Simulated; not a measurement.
# Bilayer CoSI: surface electronic structure, part 4 of 4

Wanted: the bands by layer, the work function or ionisation potential, and valence spectra of bilayer CoSI. Spin–orbit coupling is left out of the bands unless a step names it.

DFT, LDA, plane-wave PAW, default files, scalar-relativistic.

So far, work function, upper face (eV): step 3 (relaxation) 5.98.

**4. Bands by layer (continued)**

From the Fermi level. Table of planar mean, electrostatic potential by z:

z (Å), planar mean, electrostatic potential (eV) and a bar from the least value:
```
        0        5.1 ############################
        1        4.3 ###########################
        2        4.1 ###########################
        3        4.1 ###########################
        4        4.1 ###########################
        5        4.1 ###########################
        6        4.0 ##########################
        7        1.6 ######################
        8       -4.5 ###########
        9       -6.4 ########
       10      -10.9 
       11       -4.6 ###########
       12        0.4 ####################
       13       -4.5 ###########
       14       -8.5 ####
       15       -9.4 ###
       16       -1.1 #################
       17        5.6 #############################
       18        6.0 ##############################
       19        6.0 ##############################
       20        6.0 ##############################
       21        6.0 ##############################
       22        6.0 ##############################
       23        5.5 #############################
```

The intensity has structure finer than the step of the table below, so its rows give means over 1 eV, whole bins alone (the curve runs from -17.9 to 1.43 eV). Peaks (eV: height): S K-beta -3.3: 99.9; S K-beta, E along x -4.2: 113; S K-beta, E along y -4.2: 113; S K-beta, E along z -6.4: 46.0, -3.2: 94.1, -0.5: 73.5; S L2,3 -12.6: 99.5.

Shapes are the site's partial DOS without matrix elements, which overweights lines from ligand s bands. Intensity against emission energy less the core level's binding energy, zero at the Fermi level; means over each step; values in % of the unpolarised maximum:

```
emission energy less the core level's binding energy (eV)  S K-beta  S K-beta, E along x  S K-beta, E along y  S K-beta, E along z  S L2,3  Co L-alpha
                                                      -17     0.502                0.422                0.422                0.661    1.10       0.119
                                                      -16      1.01                0.691                0.691                 1.64    4.08       0.173
                                                      -15      1.93                 1.37                 1.37                 3.05    9.79       0.338
                                                      -14      2.06                 1.77                 1.76                 2.65    21.6       0.700
                                                      -13      1.71                 1.35                 1.35                 2.43    83.0        1.28
                                                      -12      1.47                 1.20                 1.20                 2.01    40.3       0.839
                                                      -11      1.39                 1.35                 1.35                 1.46    4.18       0.398
                                                      -10      1.88                 1.89                 1.89                 1.87    1.56       0.420
                                                       -9      3.11                 3.12                 3.11                 3.09   0.869       0.571
                                                       -8      7.56                 7.25                 7.24                 8.18   0.750        1.03
                                                       -7      27.4                 26.1                 26.0                 30.2    2.61        3.05
                                                       -6      47.0                 50.6                 50.6                 39.6    4.04        6.13
                                                       -5      60.5                 68.8                 68.8                 43.8    3.61        12.5
                                                       -4      93.1                  107                  107                 65.0    1.73        25.6
                                                       -3      87.7                 87.1                 87.1                 88.9    2.36        29.3
                                                       -2      46.0                 39.0                 39.0                 59.8    1.47        45.8
                                                       -1      42.8                 34.7                 34.7                 58.9    2.05        80.4
                                                        0      25.6                 14.3                 14.3                 47.2    1.27        21.7
```

Sums over each group's atoms; left-over states aren't shared out by site. Site centres, by row:

```
       group  element  shell  occupied states  centre of occupied part (eV)  centre up to the window's top (eV)
     layer 1        S     3s            1.849                        -11.89                              -11.52
     layer 1        S     3p            4.337                        -3.342                              -2.309
     layer 2       Co     4s           0.6168                        -8.778                              -6.073
     layer 2       Co     3d             7.98                        -2.176                              -1.576
     layer 3        I     5s            1.917                        -13.65                               -13.4
     layer 3        I     5p            4.783                        -4.601                              -3.627
other layers        S     3s            1.847                        -12.46                              -12.02
other layers        S     3p            4.411                        -4.217                              -3.061
other layers       Co     4s           0.6076                        -9.135                              -4.301
other layers       Co     3d            8.003                         -2.28                              -1.724
other layers        I     5s            1.927                        -13.68                              -13.43
other layers        I     5p            5.032                          -4.3                              -3.569
```

Recipe: projected DOS times atomic cross section and asymmetry factor (unpolarised light, 60° from the beam), occupied states only, Fermi edge at 77 K, a Lorentzian width of 0.2 eV growing by 0.03 eV per eV of binding energy, and a resolution of 0.1 eV. Each atom is damped by exp[−depth/(λ cos θ)], θ = 0° from the normal, λ from the universal curve. Curves are cut 10 eV under the photon energy, above any shell that the free atom's threshold puts out of reach, or at the lower edge of the window: 11.2 eV at 21.2 eV, 17.9 eV at 40.8 eV, 17.9 eV at 1486.7 eV, 17.9 eV at 2150 eV and 17.9 eV at 5950 eV. A star in tables and legends marks shells that hold the states left over by the projection (1.4 % of the filled ones), a stand-in for orbitals that the files don't project on. Matrix elements of the solid and inelastic losses aren't modelled, nor non-dipole terms, which matter above 3 keV.

Share of each shell in the spectrum's area (%), by photon energy:

```
shell  21.2 eV  40.8 eV  1486.7 eV  2150 eV  5950 eV
 S 3s      0.0      4.5       15.5     16.9     15.7
 S 3p     28.6      6.1        9.1      7.1      2.5
Co 4s      0.1      0.3        1.7      2.1      2.6
Co 3d     27.1     82.5       31.8     20.3      4.0
 I 5s      0.0      0.6       14.0     18.5     32.1
 I 5p     44.1      6.0       27.7     34.9     43.0
```

Cross sections used, in Mb an electron:

```
shell  21.2 eV  40.8 eV  1486.7 eV  2150 eV  5950 eV
 S 3s        -     0.21     9.8e-4   4.3e-4   3.4e-5
 S 3p      1.1     0.14     2.5e-4   8.0e-5   2.5e-6
Co 4s    0.043    0.056     3.4e-4   1.6e-4   1.8e-5
Co 3d     0.70      1.3     5.2e-4   1.3e-4   2.2e-6
 I 5s        -    0.050     9.6e-4   4.9e-4   7.1e-5
 I 5p      1.9     0.19     7.5e-4   3.7e-4   3.8e-5
```

Regions along c: top from 13.7 to 19.4 Å, middle from 10.1 to 13.5 Å, bottom from 4.2 to 9.9 Å.

The largest force component on a free atom is 0.136 eV/Å. The relaxation held a dispersion term that this run leaves out, so the two needn't agree; the term doesn't enter the levels. The starting moments died away, so the state found is non-magnetic. At the Fermi level the DOS is 2.97 states/eV a cell, and on the broadened curves Co 3d holds 51 % of the total there.

**5. A slab without images along the normal**

Cutting the Coulomb interaction along the normal removes the images by another route.

File input.yaml:

```yaml
crystal:
  lattice:
    - [3.5503180832, -1.0e-10, 0.0]
    - [1.776968663, 3.0736201558, 0.0]
    - [0.0, 0.0, 23.6056843898]
  atoms:
    - { symbol: S, position: [0.3125593743, 0.3125593743, 0.6544174509] }
    - { symbol: Co, position: [0.6458792361, 0.6458792361, 0.6117407315], spin: 2.0 }
    - { symbol: I, position: [0.9789558524, 0.9789558524, 0.5519298721] }
    - { symbol: S, position: [0.3103895841, 0.3103895841, 0.4508334043] }
    - { symbol: Co, position: [0.643636737, 0.643636737, 0.4099689634], spin: 2.0 }
    - { symbol: I, position: [-0.0231677469, -0.0231677469, 0.3452861668] }
  periodic: [true, true, false]
magnetization:
  spin_polarized: true
kpoints:
  mp_grid: { grid: [12, 12, 1] }
scf:
  occupations: { method: fermi_dirac, width: 0.05 }
  n_extra_bands: 8
hamiltonian:
  xc: lda
  pseudopotentials: { kind: paw }
output:
  forces: true
  write_potential: true
  volumetric_format: []
  dos:
    projected: true
    de: 0.05
    e_range: [-30, 12]
    method: { smearing: { sigma: 0.15, scheme: gaussian } }
```

Command:

```bash
dft run input.yaml --threads 4 --pin off --max-ram 12288MiB --backend cpu --events-out ev --progress --plain --runs-dir out
```

Numbers of over 12 decimals in the logs are rounded to 6 here.

Output:

```text
Warning: crystal.periodic: the lattice vector that does not repeat stood 0.000° off the slab's normal, 23.606 Å along it as the deck builds it. The run solves the slab on a vector along the normal, 38.395 Å long, with every atom where it was (on the deck's vector they left 16.31 Å outside them, and the widest stretch free of ions among them is 2.39 Å). A fractional position that the run reports is one of the run's ce [...]
[...]
crystal.periodic: the lattice vector that does not repeat stood 0.000° off the slab's normal, 23.606 Å along it as the deck builds it. The run solves the slab on a vector along the normal, 38.395 Å long, with every atom where it was (on the deck's vector they left 16.31 Å outside them, and the widest stretch free of ions among them is 2.39 Å). A fractional position that the run reports is one of the run's cell, which [...]
[...]
Crystal: 6 atoms, lattice volume = 418.974 Å³
Basis set: ecut = 420 eV, 8075 PW (Γ)
Bands: 48, of which v1, the nominal top of the filled ones, is band 40 counted from 1 (39 counted from 0)
Symmetry: 2 space group operations
[...]
k-points: 43 of 144 (time reversal used)
[...]
Starting moments: Σ|m| = 4 μB on 2 of 6 sites
[...]
SCF iter   1: F=—  HF=-26575.470367 eV  |F-HF|=—  |Δ(HF+E_count)|=         —  Δρ=5.85e-2 (↑5.85e-2 ↓5.67e-2)  dr2=1.28e1  dr2_m=1.19e1  M=0.197 μB ∫|m|=0.629 μB  β_m=0.30  ethr=3.10e-3  ⟨swp⟩=20.7  Hψ=29997  notcnv=0
[...]
SCF iter  15: F=-26577.139113 eV  HF=-26577.139113 eV  |F-HF|=2.25e-9  |Δ(HF+E_count)|=   4.71e-9  Δρ=1.71e-7 (↑1.71e-7 ↓1.50e-7)  dr2=2.30e-10  dr2_m=3.27e-11  M=0.000 μB ∫|m|=0.000 μB  ethr=6.31e-12  ⟨swp⟩=9.6  Hψ=25621  notcnv=0
SCF 1 converged in 15 iterations: F = -26577.139113 eV  dr2 = 2.30e-10
[...]
SCF converged after 15 iterations
Magnetization: 0.0000 μB (40.0000 up, 40.0000 down)
Absolute magnetization: 0.0000 μB (∫|ρ↑−ρ↓|, with the PAW one-centre terms)
[...]
Per-site moments (μB) at R_I (Å): [(3.4233251181768577e-6, 0.941890), (-4.142395672921222e-7, 0.941890), (1.966917716904276e-7, 1.026283), (-1.5967211830348116e-7, 0.934322), (2.2549276378428364e-7, 0.934322), (-8.291452994869114e-8, 1.054170)]
Free energy (F): -26577.139113 eV
[...]
Internal energy: -26577.113944 eV  (E = F + TS)
E sigma→0 (E₀):  -26577.126529 eV
Entropy (-TS):   -0.025169 eV (-4.195 meV/atom)
Fermi energy:    -5.060973 eV
[...]
--- Forces (eV/Å), atoms counted from 1 ---
  atom   1  S     -0.00303470    -0.00175090     0.09999302
  atom   2  Co    -0.00224127    -0.00129312     0.07410869
  atom   3  I     -0.00136496    -0.00078752     0.07018492
  atom   4  S      0.00249538     0.00143973    -0.03442585
  atom   5  Co     0.00263635     0.00152107    -0.07605059
  atom   6  I      0.00150452     0.00086805    -0.13552856
  max |Σ_I F_I| component: 1.72e-3 eV/Å
--- Band table (eV; the first three rows and the last of 86) ---
  k-point 0 ↑: bands = [... 36 lower, -5.8055, -5.8045, -5.3998, -4.8108, -3.7824, -3.7794, -3.2972, -3.2917, ... 4 higher]
  k-point 1 ↑: bands = [... 36 lower, -6.0183, -5.7519, -5.2011, -4.7256, -4.0729, -3.8808, -3.6318, -3.3549, ... 4 higher]
  k-point 2 ↑: bands = [... 36 lower, -5.9671, -5.7193, -5.3067, -5.0382, -4.3583, -4.0711, -4.0397, -3.4699, ... 4 higher]
  k-point 42 ↓: bands = [... 36 lower, -6.3175, -6.3156, -6.1791, -5.9331, -4.5947, -4.2779, -3.8720, -3.5326, ... 4 higher]
  the weakly bound empty levels are not read free of the cell's end (no_gap_told)
```

The job ended after 42 s (4 threads of Intel Xeon 6975P-C (Granite Rapids), shared host; peak memory 1.6 GiB).

Numbers from this step:

| Quantity | Value |
| --- | --- |
| Fermi energy | -5.061 eV |

From the Fermi level. The planar mean, electrostatic potential by z:

```
z (Å)  planar mean, electrostatic potential (eV)
    0                                       4.14
    2                                       4.14
    4                                       4.14
    6                                       4.00
    8                                      -4.49
   10                                      -10.9
   12                                      0.351
   14                                      -8.49
   16                                      -1.13
   18                                       5.97
   20                                       5.98
   22                                       5.98
   24                                       5.98
   26                                       5.98
   28                                       5.98
   30                                       5.98
   32                                       4.14
   34                                       4.14
   36                                       4.14
   38                                       4.14
```

Side by side:

```
                      quantity  this run  base run  difference
work function, upper face (eV)    5.9843    5.9838      5.0e-4
work function, lower face (eV)    4.1377    4.1381     -4.0e-4
```

The work function move by 0.00 eV at most against the base run, so this change doesn't matter for them.

**6. Other settings**

This step: DFT, LDA, plane-wave PAW, default files, scalar-relativistic; changed: kpoints.mp_grid.grid = [10, 10, 1], scf.initial_density.chi_scale = 0.1.

Other settings are tried.

input.yaml: that of step 5 with these lines changed.

```diff
@@ -12,3 +12,2 @@
     - { symbol: I, position: [-0.0231677469, -0.0231677469, 0.3452861668] }
-  periodic: [true, true, false]
 magnetization:
@@ -16,3 +15,3 @@
 kpoints:
-  mp_grid: { grid: [12, 12, 1] }
+  mp_grid: { grid: [10, 10, 1] }
 scf:
@@ -20,2 +19,3 @@
   n_extra_bands: 8
+  initial_density: { chi_scale: 0.1 }
 hamiltonian:
@@ -32 +32,4 @@
     method: { smearing: { sigma: 0.15, scheme: gaussian } }
+efield:
+  axis: 3
+  dipole_correction: true
```

Output:

```text
[...]
Crystal: 6 atoms, lattice volume = 257.593 Å³
Basis set: ecut = 420 eV, 4981 PW (Γ)
Bands: 48, of which v1, the nominal top of the filled ones, is band 40 counted from 1 (39 counted from 0)
Symmetry: 2 space group operations
k-points: 31 of 100 (time reversal used)
[...]
Starting moments: Σ|m| = 4 μB on 2 of 6 sites
[...]
SCF iter   1: F=—  HF=-26578.271094 eV  |F-HF|=—  |Δ(HF+E_count)|=         —  Δρ=8.10e-2 (↑3.43e-2 ↓8.10e-2)  dr2=1.30e2  dr2_m=5.30e0  M=1.569 μB ∫|m|=1.744 μB  β_m=0.49  ethr=3.10e-3  p=0.325 e·Å  D=2.28e-1 V/Å  ΔV_dip=-5.39 eV  dr2_dipole=5.97e1  V_vac-E_F(+/−)=3.56/8.95 eV  ⟨swp⟩=14.2  Hψ=16310  notcnv=0
[...]
SCF iter  15: F=-26577.135081 eV  HF=-26577.135081 eV  |F-HF|=1.02e-10  |Δ(HF+E_count)|=   1.06e-8  Δρ=1.65e-7 (↑1.29e-7 ↓1.65e-7)  dr2=2.13e-10  dr2_m=1.35e-11  M=0.000 μB ∫|m|=0.000 μB  ethr=1.99e-12  p=-0.111 e·Å  D=-7.77e-2 V/Å  ΔV_dip=1.83 eV  dr2_dipole=5.27e-11  V_vac-E_F(+/−)=5.99/4.16 eV  ⟨swp⟩=18.4  Hψ=24576  notcnv=0
SCF 1 converged in 15 iterations: F = -26577.135081 eV  dr2 = 2.13e-10
[...]
SCF converged after 15 iterations
Magnetization: 0.0000 μB (40.0000 up, 40.0000 down)
Absolute magnetization: 0.0000 μB (∫|ρ↑−ρ↓|, with the PAW one-centre terms)
[...]
Per-site moments (μB) at R_I (Å): [(2.3060110738443155e-6, 0.941890), (2.74732794932126e-6, 0.941890), (1.0611607151297736e-7, 1.026283), (1.5501278562794134e-8, 0.934322), (6.14301832831709e-7, 0.934322), (3.488147697415849e-8, 1.054170)]
Free energy (F): -26577.135081 eV
[...]
Internal energy: -26577.105764 eV  (E = F + TS)
E sigma→0 (E₀):  -26577.120423 eV
Entropy (-TS):   -0.029317 eV (-4.886 meV/atom)
Fermi energy:    2.253119 eV
Dipole field:    D = -0.077694 V/Å  (p = -0.110602 e·Å, saw-weighted, corrected)
Work function:   Φ+ = 5.9922 eV   Φ− = 4.1581 eV
[...]
--- Forces (eV/Å), atoms counted from 1 ---
  atom   1  S     -0.00315390    -0.00181967     0.09831243
  atom   2  Co    -0.00213841    -0.00123378     0.07669848
  atom   3  I     -0.00113502    -0.00065486     0.07679883
  atom   4  S      0.00219744     0.00126783    -0.06665965
  atom   5  Co     0.00302855     0.00174734    -0.03237567
  atom   6  I      0.00120748     0.00069666    -0.15303949
  max |Σ_I F_I| component: 2.65e-4 eV/Å
--- Band table (eV; the first three rows and the last of 62) ---
  k-point 0 ↑: bands = [... 36 lower, 1.5167, 1.5176, 1.9219, 2.5139, 3.5448, 3.5479, 4.0231, 4.0286, ... 4 higher]
  k-point 1 ↑: bands = [... 36 lower, 1.3315, 1.5839, 2.1524, 2.5594, 3.2028, 3.4095, 3.5683, 3.9429, ... 4 higher]
  k-point 2 ↑: bands = [... 36 lower, 1.3359, 1.5758, 1.7658, 2.2487, 2.7465, 3.1906, 3.2966, 3.8172, ... 4 higher]
  k-point 30 ↓: bands = [... 36 lower, 1.0029, 1.0055, 1.1435, 1.3878, 2.7344, 3.0498, 3.4497, 3.7894, ... 4 higher]
```

The job ended after 17 s (4 threads; peak memory 1 GiB).

Residual by cycle:

cycle, log10 residual and a bar from the least value:
```
        1        2.1 ##############################
        2        1.7 #############################
        4       -0.4 ########################
        5       -0.7 #######################
        6       -2.2 ###################
        7       -2.5 ##################
        9       -4.2 ##############
       10       -5.5 ###########
       11       -5.8 ##########
       12       -6.2 #########
       14       -8.8 ##
       15       -9.7
```

The setting was moved on purpose (kpoints.mp_grid.grid = [10, 10, 1] and scf.initial_density.chi_scale = 0.1), yet the run converged, and its energy lies within 1 meV an atom of the base run's, at the same geometry.

The two runs compared:

```
                               quantity   this run  sound run  difference
                       free energy (eV)  -26577.14  -26577.14     0.00402
           energy at zero smearing (eV)  -26577.12  -26577.13     0.00609
                  smearing term TS (eV)   0.029317   0.025170     0.00415
                      Fermi energy (eV)     2.2531     2.2658     -0.0127
                 gap by band count (eV)   -0.61486   -0.72482       0.110
                     magnetization (μB)   7.120e-6   8.319e-8      7.0e-6
            absolute magnetization (μB)   8.403e-6   7.069e-6      1.3e-6
DOS at the Fermi level (states/eV/cell)     3.2948     2.9653       0.329
         work function, upper face (eV)     5.9923     5.9838     0.00850
         work function, lower face (eV)      4.158     4.1381      0.0199
```

The two runs differ clearly in the gap by band count: -0.615 eV against -0.725 eV.

**7. Results**

```yaml
work_function: 5.98 eV (other face 4.14 eV)
```

What this shows: The Fermi level of bilayer CoSI lies 5.98 eV (other face 4.14 eV) below the vacuum. At 21.2 eV the valence spectrum has its highest listed peaks within 10.8 eV at 1.2 eV (Co 3d), 2.4 eV (mixed, I 5p leading), 3.2 eV (mixed, S 3p leading), 4.2 eV (mixed, I 5p leading) and 5.2 eV (I 5p). At 1486.7 eV the valence spectrum has its highest listed peaks within 13 eV at 1.2 eV (Co 3d), 2.4 eV (mixed, Co 3d leading), 3.2 eV (mixed, I 5p leading), 4.2 eV (mixed, I 5p leading) and 12.6 eV (S 3s). The shell named is the one with most of the intensity, cross sections included, not always the one with most states there. In the main run, from 1486.7 eV towards hard X-rays the I 5s share grows by 18 points, as its cross section falls more slowly with photon energy than those of the shells it gains on. With Coulomb interaction cut along the normal, the work function stays within 0.02 eV. The structure comes from a computed Materials Project entry, not from a measurement. The in-plane lattice is the parent's, not this functional's own. Small or evenly spaced maxima in the DOS and spectra can be ripples of the k-mesh. Spin–orbit coupling is left out, which matters for the heavy atoms here.

[Logs are printed without paths, hosts, clocks, repeated set-up lines and the standing remarks that a program may print on its own settings, such as how far it seeks lower states.]

[Hosts, paths, dates, database ids (printed as entryN), source tags and the programs' standing remarks are cut or masked in the printed files.]

[Maps of the electrostatic potential energy from the program leave out the sawtooth potential of an applied field or a dipole correction, so their vacuum need not be flat; work functions include it.]
